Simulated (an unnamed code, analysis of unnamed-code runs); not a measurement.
# Charge state −2 of V_Na-I_F in NaF (Fm-3m), part 2 of 2

Wanted: the geometry of V_Na-I_F at charge −2 in NaF (Fm-3m), and the states that it brings. We take a cell of 54 host atoms with 1 site emptied and 1 I put on a site of the host.

unnamed code; plane-wave PAW DFT, PBEsol; relaxation and single points of a defect supercell at fixed charge in a uniform background.

So far: The starting structure; Relaxing the atoms, PBEsol.

**3. Single point**

Level of this step: plane-wave PAW DFT, PBEsol; single point of a charged defect supercell on the structure relaxed with PBEsol; PAW set soft_1 (unnamed code).

This run also reports how far each state near the gap is spread, and the spin density at the nuclei.

Input file qm2_M1.point/input.yaml:

```yaml
crystal:
  checkpoint: "../qm2_M1.relax_smeared.run"
  host: checkpoint
total_charge: -2
basis:
  ecutwfc: 420
  xc_grid: 2
hamiltonian:
  xc: pbesol
  pseudopotentials: { kind: paw, paw: { folder: soft_1 }, xc_functional: pbe }
kpoints:
  mp_grid: { grid: [1, 1, 1] }
magnetization:
  spin_polarized: true
  initial_magnetization: 1
  spin_locking: { lock_magnetization: hard }
scf:
  occupations: { method: fermi_dirac, width: 0.01 }
  max_iter: 100
output:
  forces: true
  eigenvalues: true
  charged_corrections:
    epsilon: 1.89
    static_epsilon: 5.29
    defect_position: [0.583333, 0.583333, 0.416667]
  eigenstates: { localisation: true }
  populations: true
  efg: {}
checkpoint:
  read: "../qm2_M1.relax_smeared.run"
  write: "../qm2_M1.point.run"
  compress: false
  write_wavefunctions: false
  write_every: 100000
```

Command:

```sh
$ dft run input.yaml --threads 4 --pin off --max-ram 7536MiB --backend cpu --events-out ev --progress --plain --runs-dir out
```

Numbers of over 12 decimals in the logs are rounded to 6 here.

What it wrote:

```text
[...]
crystal.checkpoint: the structure is that of <dir>, a `relax` run, at its step 8: its result, under pbesol at a charge of -2 e; 53 atoms read, 0 with a starting moment; crystal.structure_sha256 for this input is
I: output.efg is read without spin–orbit coupling, which moves field gradients at and beside such atoms by some per cent and up to a factor of two; PAW files take it under magnetization.noncollinear and magnetization.spin_orbit
[...]
Crystal: 53 atoms, lattice volume = 669.009 Å³
Basis set: ecut = 420 eV, 13107 PW (Γ), exchange–correlation on 144×144×144 points (8 copies of the dense FFT grid, shifted against one another)
Bands: 271, of which v1, the nominal top of the filled ones, is band 218 counted from 1 (217 counted from 0)
Symmetry: 1 space group operations
[...]
k-points: 1
[...]
Starting moments: Σ|m| = 1 μB on 53 of 53 sites; this step starts from the density that it was given
[...]
SCF iter   1: F=—  HF=-66670.072253 eV  |F-HF|=—  |Δ(HF+E_count)|=         —  Δρ=1.40e-6 (↑1.37e-6 ↓1.40e-6)  dr2=3.42e-8  dr2_m=2.34e-11  M=1.000 μB ∫|m|=1.043 μB  β_m=0.30  ethr=2.50e-11  ⟨swp⟩=5.0  Hψ=1366  notcnv=0
[...]
SCF iter   2: F=-66670.072253 eV  HF=-66670.072253 eV  |F-HF|=1.11e-8  |Δ(HF+E_count)|=   7.26e-9  Δρ=1.04e-6 (↑1.01e-6 ↓1.04e-6)  dr2=1.99e-8  dr2_m=1.41e-11  M=1.000 μB ∫|m|=1.043 μB  ethr=7.87e-12  ⟨swp⟩=2.0  Hψ=985  notcnv=0
SCF 1 converged in 2 iterations: F = -66670.072253 eV  dr2 = 1.99e-8
[...]
SCF converged after 2 iterations
Magnetization: 1.0000 μB (218.0000 up, 217.0000 down)
Absolute magnetization: 1.0491 μB (∫|ρ↑−ρ↓|, with the PAW one-centre terms)
[...]
Per-site moments (μB) at R_I (Å): [(0.00449859, 0.909960), (0.00148618, 0.948284), (0.00596398, 0.937340), [... 50 left out ...]
Free energy (F): -66670.072253 eV
[...]
Internal energy: -66670.072253 eV  (E = F + TS)
E sigma→0 (E₀):  -66670.072253 eV
Fermi energy:    7.395783 (↑ 8.618170, ↓ 5.418658) eV
[...]
--- Forces (eV/Å), atoms counted from 1 ---
  atom   1  Na     0.00000450     0.00010021    -0.00039048
  atom   2  F      0.00001812    -0.00012954    -0.00034110
  [... 25 atoms left out ...]
  atom  28  I      0.00061139    -0.00005620     0.00331176
  atom  29  Na    -0.00002065    -0.00005458    -0.00421525
  [... 2 atoms left out ...]
  atom  32  F      0.00009122     0.00305262    -0.00068122
  atom  33  Na    -0.00002306    -0.00226370     0.00099343
  atom  34  F     -0.00319273     0.00023300    -0.00127468
  atom  35  Na     0.00217076     0.00036004     0.00115531
  [... 8 atoms left out ...]
  atom  44  F      0.00292329    -0.00002011    -0.00072102
  atom  45  Na    -0.00227063     0.00019749     0.00102232
  atom  46  F      0.00019089    -0.00320414    -0.00122392
  atom  47  Na    -0.00001882     0.00208470     0.00144318
  [... 6 atoms left out ...]
  max |Σ_I F_I| component: 7.65e-5 eV/Å
--- PAW observables at the nuclei: V_zz in 10²¹ V/m², potentials from the cell's mean, atoms counted from 1 ---
  [... 54 lines on atoms farther from the defect left out ...]
  atom  28  I  V_zz =   +10.173311   η = 0.0001   by run symmetry: allowed
            electrostatic potential = -8885.802770 V   contact ρ = 1713241.461014 e/Å³   contact ρ_s (e/Å³): all electrons +4.780283, valence +4.768996
  atom  29  Na V_zz =    +0.788000   η = 0.0012   by run symmetry: allowed
[...]
atom  32  F  V_zz =    -2.913756   η = 0.0257   by run symmetry: allowed
[...]
atom  33  Na V_zz =    -0.857910   η = 0.8212   by run symmetry: allowed
[...]
atom  34  F  V_zz =    -2.913467   η = 0.0262   by run symmetry: allowed
[...]
atom  35  Na V_zz =    -0.858622   η = 0.8171   by run symmetry: allowed
[...]
atom  44  F  V_zz =    -2.913955   η = 0.0260   by run symmetry: allowed
[...]
atom  45  Na V_zz =    -0.858158   η = 0.8202   by run symmetry: allowed
[...]
atom  46  F  V_zz =    -2.913587   η = 0.0264   by run symmetry: allowed
[...]
atom  47  Na V_zz =    -0.858932   η = 0.8174   by run symmetry: allowed
[...]
--- Charged-cell corrections in eV (Makov–Payne, q = -2.000 e, ε = 1.890 of the electrons, 5.290 with the ions) ---
[...]
E_corr1          = +5.032097  (monopole, q²α_M/2εL)
  F Makov-Payne    = n/a  (the rows are of the electrons' constant alone; dft place-levels tells what screens the charge)
[...]
--- Band table (eV) ---
[...]
--- Löwdin populations: 53 sites ---
  site symbol       q [e]    m [muB]
     0     Na      8.2491     0.0318
     1      F      7.7491     0.0056
  [... 25 atoms left out ...]
    27      I     17.4373     0.0172
    28     Na      8.2915     0.0407
  [... 2 atoms left out ...]
    31      F      7.7611     0.0047
    32     Na      8.2818     0.0242
    33      F      7.7611     0.0047
    34     Na      8.2818     0.0242
  [... 8 atoms left out ...]
    43      F      7.7611     0.0047
    44     Na      8.2818     0.0242
    45      F      7.7611     0.0047
    46     Na      8.2818     0.0242
  [... 6 atoms left out ...]
  spilling = 0.003000 (of n_electrons = 435.000000)
```

The job ended after 9.9 s (4 threads of Arm Neoverse V2, shared host; peak memory 1.3 GiB; 36 s of CPU time).

From eigenstates.tsv, first k-point; energies on the run's zero. The participation number counts the atoms that a state is spread over, of 53; bands count from 0.

```
spin  band  energy (eV)  occupation  participation  largest share on  share
down   211        1.300        1.00            8.1               F46   0.16
down   212        1.300        1.00            8.1               F34   0.16
down   213        1.346        1.00            6.7               F34   0.19
down   214        3.238        1.00            2.4               I28   0.64
down   215        3.375        1.00            2.8               I28   0.59
down   216        3.375        1.00            2.8               I28   0.59
down   217        7.455        0.00           52.1              Na29   0.03
down   218       10.020        0.00           35.3               F10   0.06
down   219       10.020        0.00           35.3               F12   0.06
down   220       10.037        0.00           30.7               F16   0.06
down   221       10.260        0.00           29.1                F8   0.05
  up   212        1.295        1.00            8.1               F34   0.16
  up   213        1.342        1.00            6.7               F34   0.19
  up   214        3.225        1.00            2.4               I28   0.64
  up   215        3.368        1.00            2.8               I28   0.59
  up   216        3.368        1.00            2.8               I28   0.59
  up   217        7.336        1.00           52.1              Na29   0.03
  up   218        9.907        0.00           35.3               F10   0.06
  up   219        9.907        0.00           35.3               F12   0.06
  up   220        9.939        0.00           30.9               F16   0.06
  up   221       10.145        0.00           29.2                F8   0.05
  up   222       10.260        0.00           17.7              Na29   0.18
```

Under PBEsol at the zone centre alone, the highest filled state is spin up, spread over 52 of 53 atoms, and the lowest empty one, 0.12 eV above it, is spin down, spread over 52 of 53 atoms.

Löwdin populations of the atoms near the centre, and their excess over far atoms of the same element, which can also hold differences between inequivalent host sites (the log counts sites from 0):

| atom | distance from the centre (Å) | electrons | excess |
| --- | --- | --- | --- |
| I28 | 0.20 | 17.437 | - |
| Na35 | 2.85 | 8.282 | 0.031 |
| Na47 | 2.85 | 8.282 | 0.031 |
| Na33 | 2.85 | 8.282 | 0.031 |
| Na45 | 2.85 | 8.282 | 0.031 |
| F34 | 2.91 | 7.761 | 0.010 |
| F46 | 2.91 | 7.761 | 0.010 |
| F32 | 2.92 | 7.761 | 0.010 |

The atoms' spheres hold 0.17 of the 1 μB, none over 0.01 μB.

Contact couplings A = (2/3) μ0 ge μB gN μN ρs / (2S h), for each element's most abundant magnetic isotope:

| atom | isotope | distance from the centre (Å) | contact spin density (e/Å³) | A (MHz) |
| --- | --- | --- | --- | --- |
| I28 | 127I | 0.20 | 4.78 | 637.9 |
| F6 | 19F | 5.73 | 0.730 | 455.2 |
| F24 | 19F | 4.13 | 0.654 | 407.5 |
| F12 | 19F | 4.13 | 0.654 | 407.5 |
| F22 | 19F | 4.14 | 0.654 | 407.5 |
| F10 | 19F | 4.13 | 0.654 | 407.5 |
| F42 | 19F | 4.88 | 0.628 | 391.4 |
| F38 | 19F | 4.89 | 0.628 | 391.4 |
| F18 | 19F | 4.88 | 0.628 | 391.4 |
| F14 | 19F | 4.88 | 0.628 | 391.4 |

From the caveats of place-levels on the PBEsol run of this state at the zone centre alone, each cut to its opening words:

- charge −2 (1 μB): it parts from the run at its places by a charge that spreads by about 2 Å along one vector (1.4 Å or more is wide), by its potential at epsilon 1.89, taken for [...]
- charge −2 (1 μB): its only k-point is the zone centre, where a defect's energies can be off by tenths of an eV or more
- charge −2 (1 μB): a band-filling correction moves a carrier to the host's band edge, which changes its energy by -0.937 eV
- charge −2 (1 μB): its alignment with the host at atomic sites is doubtful: the cell is too small to show whether the defect's potential has decayed: take a larger one
- charge −2 (1 μB): the far atoms show a dipole or second moment of the defect's charge, for which the correction takes or leaves out 1.896 eV: further moments aren't read, and [...]
- charge −2 (1 μB): flagged: stability check not made

**4. Summary of results**

| Property | Result |
| --- | --- |
| charge | −2 |
| total moment | 1.00 μB, locked in the input |
| energy gained in the first finished relaxation of this state as set up | 4.90 eV, from the randomly displaced start |
| largest displacement from the ideal sites | 0.95 Å |
| atoms nearest to the centre | I 0.20, Na 2.85, Na 2.85, Na 2.85, Na 2.85, F 2.91, F 2.91, F 2.92, F 2.92 Å |
| highest filled state at the first k-point | spin up, spread over 52 of 53 atoms |
| lowest empty state at the first k-point | 0.12 eV above it, spin down, spread over 52 of 53 atoms |

**Reading.** At charge −2 the cell relaxes by 4.90 eV from its start (a figure that depends in part on that start) in its first finished relaxation; after the last one (PBEsol) atoms stand up to 0.95 Å from the ideal sites; at the first k-point the highest filled state is spread over 52 of 53 atoms and the lowest empty one lies 0.12 eV above it. place-levels (PBEsol) holds charge −2 at 1 μB, and puts (−1/−2) at 6.27 eV (with band filling) above the valence top, with a gap of 6.20 eV. The energy fell by 4.903 eV from the randomly displaced start; against the sites as typed, I28 ends farthest off, by 0.95 Å, once the mean shift is taken out. Against a neutral run at the same places, place-levels reads the difference in charge as wide (2.02 Å where it is widest against the cell, wide from 1.39 Å); the carrier so read can be that of either run. Under PBEsol at the zone centre alone, the place-levels run that reads this state adds a band-filling term of -0.94 eV, which it does where it finds carriers beyond a band edge of the host. Under PBEsol the spin or a carrier reads as spread out; as far as it is, those hyperfine couplings shrink as the cell grows and aren't those of a centre alone. Keep in mind: sampling at the zone centre alone can move energies of charged and open-shell states by tenths of an eV or more in cells of this size; PBEsol makes the gap too small and tends to spread out bound carriers; spin–orbit coupling, which can matter with heavy atoms, is left out.

[Logs are printed without paths, hosts, clocks, repeated set-up lines and the standing remarks that a program may print on its own settings, such as how far it seeks lower states.]

[Hosts, paths, dates, database ids (printed as entryN), source tags and the programs' standing remarks are cut or masked in the printed files.]

[A defect's name tells the site on which it was built; relaxed atoms can leave that site.]

[For some hosts the program warned that the k-mesh of the response run may be too coarse for force constants and the static dielectric constant; such warnings are not shown here.]
